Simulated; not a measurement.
# La_Hf (+1) in a 96-atom cell of HfO2 (P2_1/c), part 2 of 2

Aim: the structure, spin and electronic states of La_Hf in HfO2 (P2_1/c) with charge +1. The model is a cell of 96 host atoms with 1 Hf taken out and 1 La put in.

Plane-wave PAW DFT, r2SCAN; relaxation and single points of a defect supercell at fixed charge in a uniform background.

So far: The structure; Relaxing the atoms, r2SCAN.

## (3) Levels and charges at this geometry

Level of this step: plane-wave PAW DFT, r2SCAN; single point of a charged defect supercell on the structure relaxed with r2SCAN; PAW set soft_1.

Defect states can disperse in a cell of this size, so the energy is taken again at a 2×2×2 shifted mesh, on the relaxed structure. This run also reports how far each state near the gap is spread.

The sampling is now a 2×2×2 shifted mesh.

The input, qp1.point/input.yaml:

```yaml
crystal:
  checkpoint: "../qp1.relax_smeared.run"
  host: checkpoint
total_charge: 1
basis:
  ecutwfc: 500
  xc_grid: 2
hamiltonian:
  xc: r2scan
  pseudopotentials: { kind: paw, paw: { folder: soft_1 } }
kpoints:
  mp_grid: { grid: [2, 2, 2], shift: [0.5, 0.5, 0.5] }
scf:
  occupations: { method: fermi_dirac, width: 0.01 }
  max_iter: 60
output:
  forces: true
  eigenvalues: true
  charged_corrections:
    epsilon: [[5.04, 0.0, 0.14], [0.0, 5.07, 0.0], [0.14, 0.0, 4.75]]
    static_epsilon: [[20.65, 0.0, 1.35], [0.0, 18.84, 0.0], [1.35, 0.0, 15.26]]
    defect_position: [0.638089, 0.520914, 0.604131]
  eigenstates: { localisation: true }
  populations: true
  band_densities: [{ bands: [v1, v1] }, { bands: [c1, c1] }]
  write_density: true
  write_potential: true
  volumetric_format: npy
  elf: true
checkpoint:
  read: "../qp1.relax_smeared.run"
  write: "../qp1.point.run"
  compress: false
  write_wavefunctions: false
  write_every: 100000
```

On the command line:

```console
dft run input.yaml --threads 10 --pin off --max-ram 37683MiB --backend cuda --events-out ev --progress --plain --runs-dir out
```

Numbers of over 12 decimals in the logs are rounded to 6 here.

Log:

```text
[...]
crystal.checkpoint: the structure is that of <dir>, a `relax` run, at its step 9: its result, under r2scan at a charge of 1 e; 96 atoms read, 0 with a starting moment; crystal.structure_sha256 for this input is
La: projections on atomic orbitals take those of the free atom [Kr 4d10] 4f0 5s2 5p6 5d1 6s2, of charge +0.00 (hamiltonian.pseudopotentials.projection_atoms); the dataset's partial waves leave at most 1.9e-5 of an orbital's norm unspanned inside its sphere
[...]
GPU FFT provider: cuFFT
GPU libraries: cuBLAS 13.8.2, cuFFT 12.4.0, cuSOLVER 12.3.4
Crystal: 96 atoms, lattice volume = 1107.655 Å³
Basis set: ecut = 500 eV, 28081 PW (Γ), exchange–correlation on 150×160×160 points (8 copies of the dense FFT grid, shifted against one another)
Bands: 720, of which v1, the nominal top of the filled ones, is band 600 counted from 1 (599 counted from 0)
Symmetry: 1 space group operations
[...]
k-points: 4 of 8 (time reversal used)
[...]
GPU buffer pool allocated for 480000 grid points (all kernels)
[...]
SCF iter  16: F=-530608.184446 eV  HF=-530608.184446 eV  |F-HF|=5.61e-8  |Δ(HF+E_count)|=   3.63e-8  Δρ=2.06e-6  dr2=6.29e-8  dr2_τ=1.29e-9  ethr=8.33e-12  ⟨swp⟩=10.0  Hψ=26084  notcnv=0
SCF 1 converged in 16 iterations: F = -530608.184446 eV  dr2 = 6.29e-8
[...]
SCF converged after 16 iterations
Free energy (F): -530608.184446 eV
[...]
Internal energy: -530608.168695 eV  (E = F + TS)
E sigma→0 (E₀):  -530608.176571 eV
Entropy (-TS):   -0.015751 eV (-0.164 meV/atom)
Fermi energy:    12.467014 eV
[...]
--- Forces (eV/Å), atoms counted from 1 ---
  atom   1  Hf     0.00532871    -0.01906022     0.00671411
  atom   2  Hf    -0.02843425    -0.02663525    -0.00047120
  [... 19 atoms left out ...]
  atom  22  O      0.02676621     0.03953886    -0.01994633
  [... 30 atoms left out ...]
  atom  53  O      0.02137542    -0.00763307    -0.00003102
  [... 14 atoms left out ...]
  atom  68  O      0.02896156     0.03814787     0.02118988
  [... 15 atoms left out ...]
  atom  84  O      0.01104994    -0.03059692     0.05754917
  [... 2 atoms left out ...]
  atom  87  Hf    -0.01671719    -0.01059590    -0.04338790
  atom  88  La    -0.04647243     0.02951370    -0.01930938
  [... 1 atom left out ...]
  atom  90  O     -0.01401433    -0.02626349     0.02696998
  atom  91  O      0.00193290     0.00010173     0.01910968
  [... 1 atom left out ...]
  atom  93  O      0.00686555    -0.02798532     0.01276792
  [... 3 atoms left out ...]
  max |Σ_I F_I| component: 1.95e-3 eV/Å
[...]
F Makov-Payne    = n/a  (the rows are of the electrons' constant alone; dft place-levels tells what screens the charge)
[...]
--- Band table (eV) ---
[...]
[... further k-points left out ...]
--- Löwdin populations: 96 sites ---
  site symbol       q [e]
     0     Hf     24.5012
     1     Hf     24.5046
  [... 19 atoms left out ...]
    21      O      6.5523
  [... 30 atoms left out ...]
    52      O      6.6531
  [... 14 atoms left out ...]
    67      O      6.6310
  [... 15 atoms left out ...]
    83      O      6.5971
  [... 2 atoms left out ...]
    86     Hf     24.4719
    87     La     10.2372
  [... 1 atom left out ...]
    89      O      6.6615
    90      O      6.6646
  [... 1 atom left out ...]
    92      O      6.5751
  [... 3 atoms left out ...]
  spilling = 0.002637 (of n_electrons = 1200.000000)
--- Band densities, each state counted as filled ---
  window                                       electrons  max residual (eV)  cut levels
  bands: [v1, v1]                               2.000000             2.6e-9           0
  bands: [c1, c1]                               2.000000             3.4e-8           0
```

Run time: 14 s. Hardware: 1 × NVIDIA H100 80GB HBM3 with 10 threads of AMD EPYC 7R13 (Zen 3), shared host; peak memory 4 GiB.

Under r2SCAN at a 2×2×2 shifted mesh the largest force component on this structure is 0.07 eV/Å.

From eigenstates.tsv, first k-point; energies on the run's zero. The participation number counts the atoms that a state is spread over, of 96; bands count from 0.

```tsv
spin	band	energy (eV)	occupation	participation	largest share on	share
both	594	12.161	2.00	48.1	O71	0.04
both	595	12.193	2.00	53.9	O94	0.04
both	596	12.264	2.00	22.6	O93	0.16
both	597	12.297	2.00	27.4	O68	0.08
both	598	12.393	2.00	21.6	O22	0.12
both	599	12.440	1.88	36.3	O71	0.05
both	600	12.490	0.18	35.7	O22	0.08
both	601	17.407	0.00	56.5	Hf28	0.04
both	602	17.482	0.00	56.7	Hf26	0.04
both	603	17.616	0.00	60.7	Hf2	0.04
both	604	17.732	0.00	53.7	Hf52	0.04
```

Valence electrons by atom (Löwdin), nearest atoms first, with the excess over far atoms of the same element, which can also hold differences between inequivalent host sites (the log counts sites from 0):

```tsv
atom	distance from the centre (Å)	electrons	excess
La88	0.14	10.237	-
O93	2.24	6.575	-0.114
O91	2.29	6.665	-0.024
O22	2.35	6.552	-0.137
O84	2.35	6.597	-0.092
O90	2.39	6.661	-0.027
O68	2.39	6.631	-0.058
O53	2.42	6.653	-0.036
```

ELF in the ab plane at fractional z = 0.604, through the centre, with atoms of Hf and O and La within 0.45 Å of it. It is the smooth field of the valence electrons, not physical close to the nuclei.

Values, 13 rows by 16 columns, each cell a mean:
```
0.64 0.41 0.59 0.28 0.05 0.15 0.71 0.71 0.66 0.38 0.58 0.28 0.05 0.10 0.64 0.76
0.74 0.21 0.04 0.09 0.10 0.15 0.46 0.72 0.66 0.14 0.04 0.10 0.11 0.13 0.46 0.75
0.17 0.04 0.02 0.04 0.30 0.75 0.60 0.16 0.18 0.09 0.03 0.05 0.27 0.73 0.59 0.22
0.62 0.47 0.08 0.05 0.20 0.55 0.45 0.36 0.75 0.61 0.10 0.03 0.20 0.59 0.50 0.28
0.75 0.47 0.12 0.11 0.33 0.24 0.07 0.40 0.59 0.36 0.23 0.10 0.26 0.22 0.07 0.48
0.18 0.50 0.75 0.44 0.15 0.15 0.05 0.06 0.29 0.69 0.66 0.61 0.13 0.15 0.04 0.11
0.42 0.61 0.82 0.56 0.04 0.17 0.61 0.61 0.43 0.57 0.34 0.79 0.17 0.06 0.43 0.66
0.77 0.25 0.19 0.10 0.06 0.34 0.78 0.77 0.44 0.51 0.62 0.28 0.07 0.11 0.66 0.71
0.47 0.11 0.03 0.07 0.12 0.36 0.42 0.48 0.24 0.03 0.03 0.07 0.13 0.36 0.38 0.50
0.26 0.18 0.03 0.03 0.34 0.80 0.67 0.17 0.39 0.30 0.05 0.03 0.24 0.77 0.74 0.18
0.77 0.61 0.11 0.10 0.21 0.30 0.21 0.46 0.79 0.67 0.15 0.09 0.21 0.28 0.23 0.40
0.48 0.33 0.37 0.18 0.35 0.30 0.06 0.25 0.45 0.34 0.39 0.19 0.38 0.37 0.07 0.28
0.16 0.70 0.84 0.58 0.07 0.07 0.21 0.37 0.19 0.68 0.85 0.60 0.09 0.10 0.12 0.26
```
Columns run along a (10.2 Å), rows up along b (10.4 Å). Atoms in or near the plane, at fractional coordinates: Hf at (0.14, 0.02), O at (0.43, 0.42), Hf at (0.36, 0.77), Hf at (0.14, 0.52), O at (0.46, 0.93), Hf at (0.87, 0.27), Hf at (0.64, 0.02), O at (0.97, 0.42), Hf at (0.86, 0.77), La at (0.63, 0.51), O at (0.97, 0.91).

Valence density in the ab plane at fractional z = 0.604, through the centre, with atoms of Hf and O and La within 0.45 Å of it. It is the smooth field of the valence electrons, not physical close to the nuclei.

Ten steps, logarithmic in the rise over the least value, from '0' (0 e/Å³) to '9' (48 e/Å³), each cell a mean:
```
22367520000124322466310000123
42112100000245531111100000245
31000000000134320000000001244
10000000122222100000000122222
00000000256520000000001355310
00000000257521000000001477410
11000000134311121000001244211
22100000111001121100000111001
22110000100000111100000000001
11134210000000001222100000000
01478630000000012333210000000
11589741000000012333310000001
22356520000233212333210000123
42112100001344311222100000245
31000000001344210000000001244
10000000012222100000000112222
00000000245420000000001255410
00000000257520000000001367520
11000000145411111000000244311
22100000111101222100000111101
12110000110000121100001100001
11133210000000011233111100000
01478620000000002688410000000
01599730000001113799620000000
```
Columns run along a (10.2 Å), rows up along b (10.4 Å). Atoms in or near the plane, at fractional coordinates: Hf at (0.14, 0.02), O at (0.43, 0.42), Hf at (0.36, 0.77), Hf at (0.14, 0.52), O at (0.46, 0.93), Hf at (0.87, 0.27), Hf at (0.64, 0.02), O at (0.97, 0.42), Hf at (0.86, 0.77), La at (0.63, 0.51), O at (0.97, 0.91).

Electrostatic potential energy in the ab plane at fractional z = 0.604, through the centre, with atoms of Hf and O and La within 0.45 Å of it. With pseudopotentials it is smooth inside the atoms' cores, unlike the true potential.

Ten even steps from '0' (-21 eV) to '9' (19 eV), each cell a mean:
```
66200047899952264100258999964
17643578899810057544688999710
38888888877741279888888877610
89999998643467899999987533566
99999987300037999999985200158
99999986200027999999974000048
99999987521257889999986300268
78999988766688878999988755689
88877788888999998777888888999
97521368999999985322579999999
85102026899999861010158999999
85024116899999850162047999999
56200037899855761010158999953
16644578999400475312578999600
38988888888511698777888888620
89999998754567999999998644567
99999987400147999999986200158
99999986200026999999985100037
99999987410147899999986310258
88999988755578868999988755688
88877788888899988777788888899
97522368999999986322478999999
85111037899999973011158999999
84024126899999872032047999999
```
Columns run along a (10.2 Å; values clipped at the 3rd and 97th percentile), rows up along b (10.4 Å). Atoms in or near the plane, at fractional coordinates: Hf at (0.14, 0.02), O at (0.43, 0.42), Hf at (0.36, 0.77), Hf at (0.14, 0.52), O at (0.46, 0.93), Hf at (0.87, 0.27), Hf at (0.64, 0.02), O at (0.97, 0.42), Hf at (0.86, 0.77), La at (0.63, 0.51), O at (0.97, 0.91).

From the caveats of place-levels on the r2SCAN run of this state at a 2×2×2 shifted mesh, each cut to its opening words:

- charge +1: it parts from the run at its places by a charge that spreads by about 4.5 Å along one vector (1.8 Å or more is wide), by its potential at epsilon [[5.04, 0, [...]
- charge +1: its displacements don't fall off away from the defect: farther atoms stand 0.022 Å off the host's places

## (4) Results

```
charge                                                                 : +1
total moment                                                           : none, the run has no spin polarisation
energy over the lowest state of this charge, uncorrected               : 0.24 eV
energy gained in the first finished relaxation of this state as set up : 4.34 eV, from the randomly displaced start
largest displacement from the ideal sites                              : 0.35 Å
neighbours of La88                                                     : O 2.24, O 2.26, O 2.31, O 2.41, O 2.42, O 2.43, O 2.44 Å
move of La88 off its site                                              : 0.14 Å
states at the filling edge                                             : filled in part
```

What this shows: At charge +1 the cell relaxes by 4.34 eV from its start (a figure that depends in part on that start) in its first finished relaxation; after the last one (r2SCAN) atoms stand up to 0.35 Å from the ideal sites. place-levels (r2SCAN) holds charge +1 at 2 μB (lowest) and 0 μB (0.23 eV over the lowest), and puts (+1/0) at -0.04 eV (with band filling) above the valence top, with a gap of 4.60 eV. Another run of this charge, with another spin or start, lies 0.24 eV lower under r2SCAN at a 2×2×2 shifted mesh, so this is not the ground state. The energy fell by 4.339 eV from the randomly displaced start; against the sites as typed, O22 ends farthest off, by 0.35 Å, once the mean shift is taken out. Under r2SCAN at a 2×2×2 shifted mesh, some levels at the filling edge are filled in part, under a smearing of 0.01 eV. Fixed occupations did not converge here, and a width of 0.01 eV did. What this leaves open: r2SCAN makes the gap too small and tends to spread out bound carriers; spin–orbit coupling, which can matter with heavy atoms, is left out.

[Logs are printed without paths, hosts, clocks, repeated set-up lines and the standing remarks that a program may print on its own settings, such as how far it seeks lower states.]

[Hosts, paths, dates, database ids (printed as entryN), source tags and the programs' standing remarks are cut or masked in the printed files.]

[A defect's name tells the site on which it was built; relaxed atoms can leave that site.]

[For some hosts the program warned that the k-mesh of the response run may be too coarse for force constants and the static dielectric constant; such warnings are not shown here.]
